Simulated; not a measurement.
# V_Si (+1) in a 64-atom cell of SiC (F-43m), part 2 of 2

How does the lattice of SiC (F-43m) respond to V_Si at charge +1, and which states lie at the filling edge? The model is a cell of 64 host atoms with 1 Si taken out.

Plane-wave PAW DFT, r2SCAN; relaxation and single points of a defect supercell at fixed charge in a uniform background.

So far: Set-up; Geometry, r2SCAN.

### 3. Single point on the relaxed structure

Level of this step: plane-wave PAW DFT, r2SCAN; single point of a charged defect supercell on the structure relaxed with r2SCAN; PAW set soft_1.

Defect states can disperse in a cell of this size, so the energy is taken again at a 2×2×2 shifted mesh, on the relaxed structure. This run also reports how far each state near the gap is spread, and the spin density at the nuclei.

The sampling is now a 2×2×2 shifted mesh.

qp1_M3.point/input.yaml

```yaml
crystal:
  checkpoint: "../qp1_M3.relax.run"
  host: checkpoint
total_charge: 1
basis:
  ecutwfc: 500
  xc_grid: 2
hamiltonian:
  xc: r2scan
  pseudopotentials: { kind: paw, paw: { folder: soft_1 } }
kpoints:
  mp_grid: { grid: [2, 2, 2], shift: [0.5, 0.5, 0.5] }
magnetization:
  spin_polarized: true
  initial_magnetization: 3
  spin_locking: { lock_magnetization: hard }
scf:
  occupations: { method: fermi_dirac, width: 0.01 }
  max_iter: 100
output:
  forces: true
  eigenvalues: true
  charged_corrections:
    epsilon: 7.06
    static_epsilon: 10.43
    defect_position: [0.5, 0.5, 0.5]
  eigenstates: { localisation: true }
  populations: true
  efg: {}
checkpoint:
  read: "../qp1_M3.relax.run"
  write: "../qp1_M3.point.run"
  compress: false
  write_wavefunctions: false
  write_every: 100000
```

Started as:

```console
$ dft run input.yaml --threads 8 --pin off --max-ram 15073MiB --backend cpu --events-out ev --progress --plain --runs-dir out
```

Numbers of over 12 decimals in the logs are rounded to 6 here.

The program printed:

```text
[...]
crystal.checkpoint: the structure is that of <dir>, a `relax` run, at its step 11: its result, under r2scan at a charge of 1 e; 63 atoms read, 0 with a starting moment; crystal.structure_sha256 for this input is
[...]
Crystal: 63 atoms, lattice volume = 661.501 Å³
Basis set: ecut = 500 eV, 16831 PW (Γ), exchange–correlation on 128×128×128 points (8 copies of the dense FFT grid, shifted against one another)
Bands: 190, of which v1, the nominal top of the filled ones, is band 126 counted from 1 (125 counted from 0)
Symmetry: 1 space group operations
[...]
k-points: 4 of 8 (time reversal used)
[...]
Stability of the state it starts from, as read at its close in the collinear treatment: not read, because the mixer in use, unlike msr1, does not test its closes by its own steps (another_mixer); its run was given moments
Starting moments: Σ|m| = 3 μB on 63 of 63 sites; this step starts from the density that it was given
[...]
SCF iter  10: F=-27884.616253 eV  HF=-27884.616253 eV  |F-HF|=7.70e-9  |Δ(HF+E_count)|=   3.99e-8  Δρ=1.11e-6 (↑1.06e-6 ↓1.11e-6)  dr2=2.03e-8  dr2_τ=1.80e-10  dr2_m=1.09e-9  M=3.000 μB ∫|m|=4.683 μB  ethr=3.98e-11  ⟨swp⟩=3.4  Hψ=3906  notcnv=0
SCF 1 converged in 10 iterations: F = -27884.616253 eV  dr2 = 2.03e-8
[...]
this state was not tested for a lower state beside it, because the mixer in use, unlike msr1, does not test its closes by its own steps (another_mixer; see scf.mixing.algorithm and scf.lower_state_search)
SCF converged after 10 iterations
Magnetization: 3.0000 μB (127.0000 up, 124.0000 down)
Absolute magnetization: 4.6948 μB (∫|ρ↑−ρ↓|, with the PAW one-centre terms)
[...]
Per-site moments (μB) at R_I (Å): [(0.000550945, 0.776365), (0.000188755, 0.776016), (0.000600004, 0.775882), [... 60 left out ...]
Free energy (F): -27884.616253 eV
[...]
Internal energy: -27884.610490 eV  (E = F + TS)
E sigma→0 (E₀):  -27884.613372 eV
Entropy (-TS):   -0.005763 eV (-0.091 meV/atom)
Fermi energy:    8.931573 (↑ 9.712585, ↓ 8.742805) eV
[...]
--- Forces (eV/Å), atoms counted from 1 ---
  atom   1  Si    -0.03605339    -0.00144903     0.00083224
  atom   2  Si    -0.04483165     0.01130163    -0.01240847
  [... 5 atoms left out ...]
  atom   8  C      0.08973383     0.01321958    -0.00930497
  [... 18 atoms left out ...]
  atom  27  Si    -0.07646337     0.03022631    -0.05526802
  atom  28  Si    -0.07634226     0.05736034    -0.03292952
  [... 2 atoms left out ...]
  atom  31  C      0.07799414     0.00760256    -0.00725905
  [... 10 atoms left out ...]
  atom  42  Si     0.04953776     0.03356544     0.01635004
  [... 1 atom left out ...]
  atom  44  Si     0.02787038     0.02485318     0.04306473
  [... 1 atom left out ...]
  atom  46  C      0.00141582     0.03157395     0.03331873
  [... 6 atoms left out ...]
  atom  53  C      0.00269168    -0.03164175    -0.03075031
  [... 3 atoms left out ...]
  atom  57  Si    -0.03869573    -0.01400160     0.01149845
  atom  58  Si    -0.04210636    -0.00402130    -0.10361054
  [... 5 atoms left out ...]
  max |Σ_I F_I| component: 6.83e-3 eV/Å
--- PAW observables at the nuclei: V_zz in 10²¹ V/m², potentials from the cell's mean, atoms counted from 1 ---
  [... 14 lines on atoms farther from the defect left out ...]
  atom   8  C  V_zz =    +3.435916   η = 0.1019   by run symmetry: allowed
            electrostatic potential = -417.983544 V   contact ρ = 867.035374 e/Å³   contact ρ_s (e/Å³): all electrons +0.877220, valence +1.426556
  [... 36 lines on atoms farther from the defect left out ...]
  atom  27  Si V_zz =    +1.309999   η = 0.7283   by run symmetry: allowed
[...]
atom  28  Si V_zz =    +1.310986   η = 0.7326   by run symmetry: allowed
[...]
atom  31  C  V_zz =    +4.964590   η = 0.0083   by run symmetry: allowed
[...]
atom  42  Si V_zz =    -1.181357   η = 0.3514   by run symmetry: allowed
[...]
atom  44  Si V_zz =    -1.009279   η = 0.8011   by run symmetry: allowed
[...]
atom  46  C  V_zz =    +3.433779   η = 0.0837   by run symmetry: allowed
[...]
atom  53  C  V_zz =    +3.434832   η = 0.0848   by run symmetry: allowed
[...]
atom  57  Si V_zz =    +1.261444   η = 0.6414   by run symmetry: allowed
[...]
atom  58  Si V_zz =    -1.169907   η = 0.1776   by run symmetry: allowed
[...]
--- Charged-cell corrections in eV (Makov–Payne, q = +1.000 e, ε = 7.060 of the electrons, 10.430 with the ions) ---
[...]
E_corr1          = +0.332082  (monopole, q²α_M/2εL)
  F Makov-Payne    = n/a  (the rows are of the electrons' constant alone; dft place-levels tells what screens the charge)
[...]
--- Band table (eV; the first three rows and the last of 8) ---
[...]
[... further k-points left out ...]
--- Löwdin populations: 63 sites ---
  site symbol       q [e]    m [muB]
     0     Si      2.9364    -0.0034
     1     Si      2.9345    -0.0064
  [... 5 atoms left out ...]
     7      C      4.7304     0.8429
  [... 18 atoms left out ...]
    26     Si      2.9331     0.0192
    27     Si      2.9331     0.0193
  [... 2 atoms left out ...]
    30      C      4.7088    -0.6586
  [... 10 atoms left out ...]
    41     Si      2.9312    -0.0272
  [... 1 atom left out ...]
    43     Si      2.9350    -0.0321
  [... 1 atom left out ...]
    45      C      4.7293     0.8425
  [... 6 atoms left out ...]
    52      C      4.7294     0.8422
  [... 3 atoms left out ...]
    56     Si      2.9329     0.0189
    57     Si      2.9319    -0.0272
  [... 5 atoms left out ...]
  spilling = 0.010170 (of n_electrons = 251.000000)
```

Elapsed: 2.1 min, on 8 threads of Arm Neoverse N1, shared host; peak memory 5.7 GiB.

In the SCF lines HF is the Harris–Foulkes energy and dr2 the Hartree energy of the density residual, in eV; the loop may stop once dr2 is under the threshold and the program's other checks hold. Hψ counts applications of the Hamiltonian.

Under r2SCAN at a 2×2×2 shifted mesh the largest force component on this structure is 0.10 eV/Å, so it isn't at rest in these settings.

States next to the filling edge at the first k-point, on the run's own zero (eigenstates.tsv). The participation number counts the atoms that a state is spread over, of 63; bands count from 0.

```csv
spin,band,energy (eV),occupation,participation,largest share on,share
down,118,8.040,1.00,44.4,C32,0.05
down,119,8.278,1.00,29.4,C31,0.12
down,120,8.304,1.00,39.6,C13,0.05
down,121,8.440,1.00,43.1,C47,0.04
down,122,8.490,1.00,20.8,C31,0.18
down,123,8.728,0.82,44.3,C6,0.04
down,124,8.836,0.00,46.8,C7,0.04
down,125,10.216,0.00,10.9,C8,0.17
down,126,10.810,0.00,5.8,C8,0.38
down,127,11.172,0.00,5.7,C53,0.29
down,128,11.868,0.00,58.7,Si2,0.03
up,121,8.264,1.00,39.9,C39,0.07
up,122,8.354,1.00,42.6,C29,0.04
up,123,8.584,1.00,40.0,C61,0.04
up,124,8.605,1.00,6.0,C8,0.39
up,125,8.698,1.00,34.1,C8,0.11
up,126,9.114,1.00,10.1,C53,0.21
up,127,10.526,0.00,3.4,C31,0.53
up,128,11.848,0.00,58.8,Si3,0.02
up,129,11.849,0.00,59.0,Si2,0.03
up,130,11.887,0.00,58.9,Si1,0.02
up,131,13.214,0.00,57.1,Si41,0.02
```

Valence electrons by atom (Löwdin), nearest atoms first, with the excess over far atoms of the same element, which can also hold differences between inequivalent host sites (the log counts sites from 0):

```csv
atom,distance from the centre (Å),electrons,excess
C31,2.07,4.709,-0.238
C46,2.08,4.729,-0.217
C53,2.09,4.729,-0.217
C8,2.10,4.730,-0.216
Si27,3.08,2.933,-0.003
Si57,3.08,2.933,-0.004
Si28,3.08,2.933,-0.003
Si42,3.08,2.931,-0.005
```

The largest moments in the atoms' spheres: C46 0.43, C53 0.43, C8 0.43, C31 -0.32, C45 0.06, C54 0.06 μB.

Contact couplings A = (2/3) μ0 ge μB gN μN ρs / (2S h), for each element's most abundant magnetic isotope:

```csv
atom,isotope,distance from the centre (Å),contact spin density (e/Å³),A (MHz)
C46,13C,2.08,0.905,50.3
C53,13C,2.09,0.904,50.2
C8,13C,2.10,0.877,48.7
C31,13C,2.07,-0.564,-31.3
Si44,29Si,3.08,-0.337,14.8
Si51,29Si,3.09,-0.337,14.8
Si34,29Si,3.09,-0.334,14.6
Si19,29Si,3.10,-0.307,13.5
Si12,29Si,3.09,-0.307,13.5
Si58,29Si,3.09,-0.305,13.4
```

From the caveats of place-levels on the r2SCAN run of this state at a 2×2×2 shifted mesh, each cut to its opening words:

- charge +1 (3 μB): it parts from the run at its places by a charge that spreads by about 2.1 Å along one vector (1.5 Å or more is wide), by its potential at epsilon 7.06, taken [...]
- charge +1 (3 μB): its moments are held at its close (magnetization.spin_locking), by a field of 0.189 eV a Bohr magneton, and its energy and levels are of the state that this [...]
- charge +1 (3 μB): flagged: stability check not made

### 4. Outcome

| Property | Result |
| --- | --- |
| charge | +1 |
| total moment | 3.00 μB, locked in the input |
| energy over the lowest state of this charge, uncorrected | 0.38 eV |
| energy gained in the first finished relaxation of this state as set up | 2.72 eV, from the randomly displaced start |
| largest displacement from the ideal sites | 0.21 Å |
| atoms nearest to the centre | C 2.07, C 2.08, C 2.09, C 2.10, Si 3.08, Si 3.08, Si 3.08, Si 3.08, Si 3.08, Si 3.09, Si 3.09, Si 3.09, Si 3.09, Si 3.09 Å |
| states at the filling edge | filled in part |
| largest moment in an atom's sphere | 0.43 μB on C46; 2 others come within a tenth of that |

At charge +1 the cell relaxes by 2.72 eV from its start (a figure that depends in part on that start) in its first finished relaxation; after the last one (r2SCAN) atoms stand up to 0.21 Å from the ideal sites. place-levels (r2SCAN) holds charge +1 at 1 μB (lowest) and 3 μB (0.35 eV over the lowest), and puts (+2/+1) at -0.35 eV (with band filling) and (+1/0) at -0.02 eV above the valence top, with a gap of 1.69 eV. Another run of this charge, with another spin or start, lies 0.38 eV lower under r2SCAN at a 2×2×2 shifted mesh, so this is not the ground state. The energy fell by 2.719 eV from the randomly displaced start; against the sites as typed, C8 ends farthest off, by 0.21 Å, once the mean shift is taken out. Under r2SCAN at a 2×2×2 shifted mesh, some levels at the filling edge are filled in part, under a smearing of 0.01 eV. Under r2SCAN the spin or a carrier reads as spread out; as far as it is, those hyperfine couplings shrink as the cell grows and aren't those of a centre alone. What this leaves open: the images are only 8.7 Å apart; r2SCAN makes the gap too small and tends to spread out bound carriers; force components of up to 0.10 eV/Å remain in a run at the final settings.

[Logs are printed without paths, hosts, clocks, repeated set-up lines and the standing remarks that a program may print on its own settings, such as how far it seeks lower states.]

[Hosts, paths, dates, database ids (printed as entryN), source tags and the programs' standing remarks are cut or masked in the printed files.]

[A defect's name tells the site on which it was built; relaxed atoms can leave that site.]

[For some hosts the program warned that the k-mesh of the response run may be too coarse for force constants and the static dielectric constant; such warnings are not shown here.]
